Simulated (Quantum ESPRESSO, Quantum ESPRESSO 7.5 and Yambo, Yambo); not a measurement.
# Converging GW for MoSe2 (P6_3/mmc) in Yambo

What does each rung of G0W0 on MoSe2 (P6_3/mmc) cost, and what does it buy?

Main program and level: Quantum ESPRESSO 7.5 and Yambo 5.3.0; PBE and many-body steps on it, plane waves.

The database entry behind the starting cell has ideal inner coordinates that were not refined, so it need not match the best structure at ambient conditions.

## (1) Starting point

The structure is hexagonal, space group P6_3/mmc (No. 194). The conventional cell has a = 3.288 Å, b = 3.288 Å, c = 12.900 Å, α = 90.00°, β = 90.00°, γ = 120.00°. Mo has 6 Se at 2.53 Å nearest. Nearest to Se lie 3 Mo at 2.53 Å. Farther neighbours and most contacts between anions are not listed.

Geometry: measured (diffraction); atoms relaxed with PBE. The runs that relaxed it are not among those shown.

## (2) Empty states on the mesh, 6×6×1 mesh, 296 bands

This step: Quantum ESPRESSO 7.5; DFT, PBE, plane waves, norm-conserving pseudopotentials.

The sums over transitions need many empty states on a uniform mesh; this step solves for them.

pw.in

```
&control
  calculation = 'nscf'
  prefix = 'x'
  outdir = 'o'
  pseudo_dir = 'pseudo'
/
&system
  ibrav = 0
  nat = 6
  ntyp = 2
  ecutwfc = 104.0
  nbnd = 296
  force_symmorphic = .true.
/
&electrons
  conv_thr = 1e-9
  electron_maxstep = 80
  diago_full_acc = .true.
  diago_thr_init = 5e-6
/
ATOMIC_SPECIES
  Mo 95.95 Mo.upf
  Se 78.971 Se.upf
CELL_PARAMETERS angstrom
  3.2880000000 0.0000000000 0.0000000000
  -1.6440000000 2.8474915276 0.0000000000
  0.0000000000 0.0000000000 12.9000000000
ATOMIC_POSITIONS crystal
  Mo 0.3333333333 0.6666666667 0.2500000000
  Mo 0.6666666667 0.3333333333 0.7500000000
  Se 0.3333333333 0.6666666667 0.6202353163
  Se 0.6666666667 0.3333333333 0.1202353163
  Se 0.3333333333 0.6666666667 0.8797646837
  Se 0.6666666667 0.3333333333 0.3797646837
K_POINTS automatic
  6 6 1 0 0 0
```

Launch:

```bash
$ OMP_NUM_THREADS=1 mpirun -n 4 pw.x -nk 4 -in pw.in > pw.out
```

What it wrote:

```text
Program PWSCF v.7.5 starts

     This program is part of the open-source Quantum ESPRESSO suite
     for quantum simulation of materials; please cite
         "P. Giannozzi et al., J. Phys.:Condens. Matter 21 395502 (2009);
         "P. Giannozzi et al., J. Phys.:Condens. Matter 29 465901 (2017);
         "P. Giannozzi et al., J. Chem. Phys. 152 154105 (2020);
     in publications or presentations arising from this work. More details at

     Atomic positions and unit cell read from directory:
     o/x.save/

     Message from routine setup:
[...]
-134.0470-134.0470-134.0470-134.0470-133.9988-133.9988-133.9988-133.9988
[...]
[... 25 further rows ...]
    89.5073  89.9695  90.0268  90.0350  90.2076  90.3491  90.4752  91.1939
    91.2697  91.3432  91.4518  91.8307  91.8433  92.0775  92.5323  93.0762

          k = 0.0000-0.5774 0.0000 ( 14632 PWs)   bands (ev):

     [... further k-points ...]

     highest occupied, lowest unoccupied level (ev):    13.5667   14.4100

     XML data file, pseudopotentials, collected wavefunctions

=------------------------------------------------------------------------------=
   JOB DONE.
=------------------------------------------------------------------------------=
```

The job ended after 93 s (4 MPI ranks of Arm Neoverse V2, shared host; peak memory 1.8 GiB).

Numbers from this step:

| Quantity | Value |
| --- | --- |
| gap | 0.8434 eV |
| k of the valence top | 0, 0, 0 |
| k of the conduction bottom | 0.1667, 0.1667, 0 |
| least direct gap | 1.442 eV |
| k points computed | 7 |
| lowest point of the top converged band, above the valence top | 77.2601 eV |

On this mesh the gap is 0.843 eV.

The density comes from a self-consistent run that is not shown.

## (3) Conversion and set-up

This step: Yambo 5.3.0; conversion and set-up on PBE, plane waves, norm-conserving pseudopotentials.

The states are converted to the many-body program's format and the q mesh is built.

Launch:

```bash
$ (cd o/x.save; p2y > p2y.log; mv SAVE ../..); yambo > setup.log
```

What it wrote:

```text
 Yambo, version 5.3.0

 [02] CORE Variables Setup
 =========================

  [02.01] Unit cells
  ==================

  Cell kind             :  HCP
  Atoms in the cell     :  Mo  Se
  number of Mo atoms    :  2
  number of Se atoms    :   4

  List of atomic masses
  Mass of Mo    :  95.95000
  Mass of Se    :  78.97100

  List of atomic coordinates    : [cc]
  Mo1       : -0.31067E-09   3.5873       6.0944      order 1
  Mo2       :   3.10671   1.79366  18.28310  order 2
  Se1       : -0.31067E-09   3.5873       15.120      order 3
[...]
BZ  Q-points                                      :   36

 K/Q-points units:
 rlu = crystal or reduced units; cc = cartesian coordinates; iku = interal k-units

 Q [1]          [rlu]:  0.000000  0.000000  0.000000
 Q [2]          [rlu]: -0.41951E-17  0.16667       0.0000
 Q [3]          [rlu]: -0.83903E-17  0.33333       0.0000
 Q [4]          [rlu]:  0.12585E-16 -0.50000       0.0000
 Q [5]          [rlu]:  0.166667  0.166667  0.000000
 Q [6]          [rlu]:  0.166667  0.333333  0.000000
 Q [7]          [rlu]:  0.333333  0.333333  0.000000

  [03.01] X indexes
  =================

   [03.01.01] Sigma indexes
   ========================

 [06] Game Over & Game summary
```

## (4) 91 bands, 54.4 eV

Now the one-shot GW correction: screening in the RPA, then the self-energy of the levels asked for.

This step: G0W0 on PBE, plane waves, norm-conserving pseudopotentials.

gw1.in

```
HF_and_locXC
gw0
dyson
ppa
em1d
rim_cut
RandQpts= 1000000
RandGvec= 1 RL
EXXRLvcs= 104 Ry
VXCRLvcs= 416 Ry
Chimod= "HARTREE"
% BndsRnXp
 1 | 91 |
%
NGsBlkXp= 4 Ry
% LongDrXp
 1 | 1 | 1 |
%
% GbndRnge
 1 | 91 |
%
DysSolver= "n"
ExtendOut
PPAPntXp= 27.21138 eV
% QPkrange
 1 | 1 | 61 | 64 |
 5 | 5 | 61 | 64 |
 7 | 7 | 61 | 64 |
%
```

Launch:

```bash
$ OMP_NUM_THREADS=2 mpirun -n 2 yambo -F gw1.in -J gw1 -C gw1 > gw1.log
```

What it wrote:

```text
 Yambo, version 5.3.0

 [02] CORE Variables Setup
 =========================

  [... cell, symmetries and grids as in the set-up ...]

  [02.05] Energies & Occupations
  ==============================

  [X] === General ===
  [X] Electronic Temperature                        :  0.000000  0.000000 [eV K]
  [X] Bosonic    Temperature                        :  0.000000  0.000000 [eV K]
  [X] Finite Temperature mode                       : no
  [X] El. density                                   :  0.10267E+25 [cm-3]
  [X] Fermi Level                                   :  13.56666 [eV]

  [X] === Gaps and Widths ===
  [X] Conduction Band Min                           :  0.843366 [eV]
  [X] Valence Band Max                              :  0.000000 [eV]
  [X] Filled Bands                                  :   62
  [X] Empty Bands                                   :   63  296
  [X] Direct Gap                                    :  1.441690 [eV]
  [X] Direct Gap localized at k                     :   7
  [X] Indirect Gap                                  :  0.843366 [eV]
  [X] Indirect Gap between kpts                     :   1   5
  [X] Last valence band width                       :  1.264845 [eV]
  [X] 1st conduction band width                     :  1.650039 [eV]

 [03] Transferred momenta grid and indexing
 ==========================================

 IBZ Q-points                                      :   7
 BZ  Q-points                                      :   36

 K/Q-points units:
 rlu = crystal or reduced units; cc = cartesian coordinates; iku = interal k-units

 Q [1]          [rlu]:  0.000000  0.000000  0.000000
 Q [2]          [rlu]: -0.41951E-17  0.16667       0.0000
 Q [3]          [rlu]: -0.83903E-17  0.33333       0.0000
 Q [4]          [rlu]:  0.12585E-16 -0.50000       0.0000
 Q [5]          [rlu]:  0.166667  0.166667  0.000000
 Q [6]          [rlu]:  0.166667  0.333333  0.000000
 Q [7]          [rlu]:  0.333333  0.333333  0.000000

 [04] Coloumb potential Random Integration (RIM)
 ===============================================

  [04.01] RIM initialization
  ==========================

  * Diagonal components only detected *

  8 x (sBL volume)        :  0.067631 [a.u.]
  sBZ random points       :  1000000
  Points outside the sBZ  :   7993074
  RL volume               :  0.304340 [a.u.]
  Integrated volume       :  0.304604 [a.u.]

  [04.02] RIM integrals
  =====================

  Gamma point sphere radius             :  0.073904 [a.u.]
  Points outside the sphere             :   799512
  [Int_sBZ(q=0) 1/q^2]*(Vol_sBZ)^(-1/3) =:  7.606587
                                 should be <:  7.795600

  Summary of Coulomb integrals for non-metallic bands |Q|[au] RIM/Bare

  Q [1] 0.100000E-4 0.975754 * Q [2] 0.194611 0.982165
  Q [5] 0.337076 0.996521 * Q [3] 0.389222 0.997663
  Q [6] 0.514892 0.999189 * Q [4] 0.583833 1.000158
  Q [7] 0.674152 0.999910

 [05] Dipoles
 ============

  [05.01] Setup: observables and procedures
  =========================================

  [WARNING] [x,Vnl] slows the Dipoles computation. To neglect it rename the ns.kb_pp file

 [06] Dynamic Dielectric Matrix (PPA)
 ====================================

 [WR./gw1//ndb.pp]---------------------------------------------------------------
  Brillouin Zone Q/K grids (IBZ/BZ)                :    7   36    7   36
  RL vectors                                       :  17459 [WF]
  Coulomb cutoff potential                         : none
  Electronic Temperature                           :  0.000000 [K]
  Bosonic    Temperature                           :  0.000000 [K]
  PPA    diel. fun.  energies                      : Perdew, Burke & Ernzerhof(X)+Perdew, Burke & Ernzerhof(C)
  wavefunctions                                    : Perdew, Burke & Ernzerhof(X)+Perdew, Burke & Ernzerhof(C)
  Global Gauge                                     : length
  X matrix size                                    :   99
  X band range                                     :    1   91
[...]
RL vectors in the sum                            :  17459
  [r,Vnl] included                                 : yes
  Field direction                                  :  0.577350E-5  0.577350E-5  0.577350E-5
  BZ energy Double Grid                            : no
  BZ energy DbGd points                            : 0
  BZ Q point size factor                           : -1.000000
  X Optical Averaged directions                    : none

 [07] Local Exchange-Correlation + Non-Local Fock
 ================================================

 [VXC] Plane waves :  116841
 [EXS] Plane waves :  14605

 QP @ state[ 1 ] K range:  1  1
 QP @ state[ 1 ] b range:   61   64
 QP @ state[ 2 ] K range:   5   5
 QP @ state[ 2 ] b range:   61   64
 QP @ state[ 3 ] K range:   7   7
 QP @ state[ 3 ] b range:   61   64

 [xc] Functional : Perdew, Burke & Ernzerhof(X)+Perdew, Burke & Ernzerhof(C)
 [xc] LIBXC used to calculate xc functional
  PP Number of Atomic Species                      :  2
  NLCC RL compoments                               :  116841
  PP Number of Atomic Species                      :  2
  NLCC RL compoments                               :  116841

 [xc] E_xc :  -116.8594 [Ha]
      E_xc :  -233.7189 [Ry]

  Local XC kind (lXC) : Perdew, Burke & Ernzerhof(X)+Perdew, Burke & Ernzerhof(C)
  Non-Local XC kind (nlXC) : Hartree-Fock

  Corrections @ K [1] :  [eV]
 <61|nlXC|61> = -16.73425 -0.10329E-16 <61|lXC|61> = -14.87751  0.18882E-15
 <62|nlXC|62> = -17.22304 -0.21239E-17 <62|lXC|62> = -16.92779 -0.18882E-15
 <63|nlXC|63> = -12.13753 -0.14744E-17 <63|lXC|63> = -16.45564 -0.18882E-15
 <64|nlXC|64> = -12.13746  0.17723E-17 <64|lXC|64> = -16.45564  0.37763E-15

  Corrections @ K [5] :  [eV]
 <61|nlXC|61> = -17.35795 -0.52183E-17 <61|lXC|61> = -16.40610 -0.12451E-24
 <62|nlXC|62> = -17.48461 -0.97887E-17 <62|lXC|62> = -16.48916  0.94408E-16
[...]
Corrections @ K [7] :  [eV]
[...]
<62|nlXC|62> = -16.81087  0.22798E-17 <62|lXC|62> = -16.65267  0.23602E-16
 <63|nlXC|63> = -13.34936 -0.31432E-18 <63|lXC|63> = -17.61159  0.18882E-15
 <64|nlXC|64> = -13.34936 -0.22794E-17 <64|lXC|64> = -17.61159  0.56645E-15

  [07.01] Hartree-Fock occupations report
  =======================================

  [Hartree-Fock] === General ===
  [Hartree-Fock] Electronic Temperature             :  0.000000  0.000000 [eV K]
  [Hartree-Fock] Bosonic    Temperature             :  0.000000  0.000000 [eV K]
  [Hartree-Fock] Finite Temperature mode            : no
  [Hartree-Fock] El. density                        :  0.10267E+25 [cm-3]
  [Hartree-Fock] Fermi Level                        :  13.56666 [eV]

  [Hartree-Fock] === Gaps and Widths ===
  [Hartree-Fock] Conduction Band Min                :  1.272962 [eV]
  [Hartree-Fock] Valence Band Max                   : -0.295258 [eV]
  [Hartree-Fock] Filled Bands                       :   62
  [Hartree-Fock] Empty Bands                        :   63  296
  [Hartree-Fock] Direct Gap                         :  1.954111 [eV]
  [Hartree-Fock] Direct Gap localized at k          :   6
  [Hartree-Fock] Indirect Gap                       :  1.568220 [eV]
  [Hartree-Fock] Indirect Gap between kpts          :   1   6
  [Hartree-Fock] Last valence band width            :  1.766932 [eV]
  [Hartree-Fock] 1st conduction band width          :  5.538558 [eV]

 [08] Dyson equation: Newton solver
 ==================================

  [08.01] G0W0 (W PPA)
  ====================

  [  GW  ] Bands range     :    1   91
  [GW/PPA] G damping       :  0.100000 [eV]

  QP @ state[ 1 ] K range:  1  1
  QP @ state[ 1 ] b range:   61   64
  QP @ state[ 2 ] K range:   5   5
  QP @ state[ 2 ] b range:   61   64
  QP @ state[ 3 ] K range:   7   7
  QP @ state[ 3 ] b range:   61   64

   Sc/G bands                                       :    1   91
   Sc/G damping                                     :  0.100000 ev
   Sc bands terminator                              : no
   Sx RL components                                 :  14605

   QP @ state[ 1 ] K range                          :  1  1
   QP @ state[ 1 ] b range                          :   61   64
   QP @ state[ 2 ] K range                          :   5   5
   QP @ state[ 2 ] b range                          :   61   64
   QP @ state[ 3 ] K range                          :   7   7
   QP @ state[ 3 ] b range                          :   61   64
   GF energies kind                                 : Perdew, Burke & Ernzerhof(X)+Perdew, Burke & Ernzerhof(C)
   GF WF`s kind                                     : Perdew, Burke & Ernzerhof(X)+Perdew, Burke & Ernzerhof(C)
   Xs energies kind                                 : Perdew, Burke & Ernzerhof(X)+Perdew, Burke & Ernzerhof(C)
   Xs WF`s kind                                     : Perdew, Burke & Ernzerhof(X)+Perdew, Burke & Ernzerhof(C)

 [11] Game Over & Game summary
```

This step gave:

```yaml
g0w0_gap_on_the_points_computed: 1.008 eV
starting_gap_on_the_mesh: 0.8434 eV
k_of_the_valence_top: 0, 0, 0
k_of_the_conduction_bottom: 0.1667, 0.1667, 0
least_direct_g0w0_gap_on_the_computed_points: 1.904 eV
z_at_the_valence_top: 0.7906
z_at_the_conduction_bottom: 0.7967
```

The gap on the mesh goes from 0.84 eV to 1.01 eV, a correction of +0.16 eV.

(Part 1 of 2 ends here.)

[Paths, hosts, dates, memory and timing lines, banners, echoed tables and standing remarks are left out of the program output.]

[Logs are printed without paths, hosts, clocks, repeated set-up lines and the standing remarks that a program may print on its own settings, such as how far it seeks lower states.]

[Runs of the session that timed out or met a known fault of the program may be left out.]

[Hosts, paths, dates, database ids (printed as entryN), source tags and the programs' standing remarks are cut or masked in the printed files.]
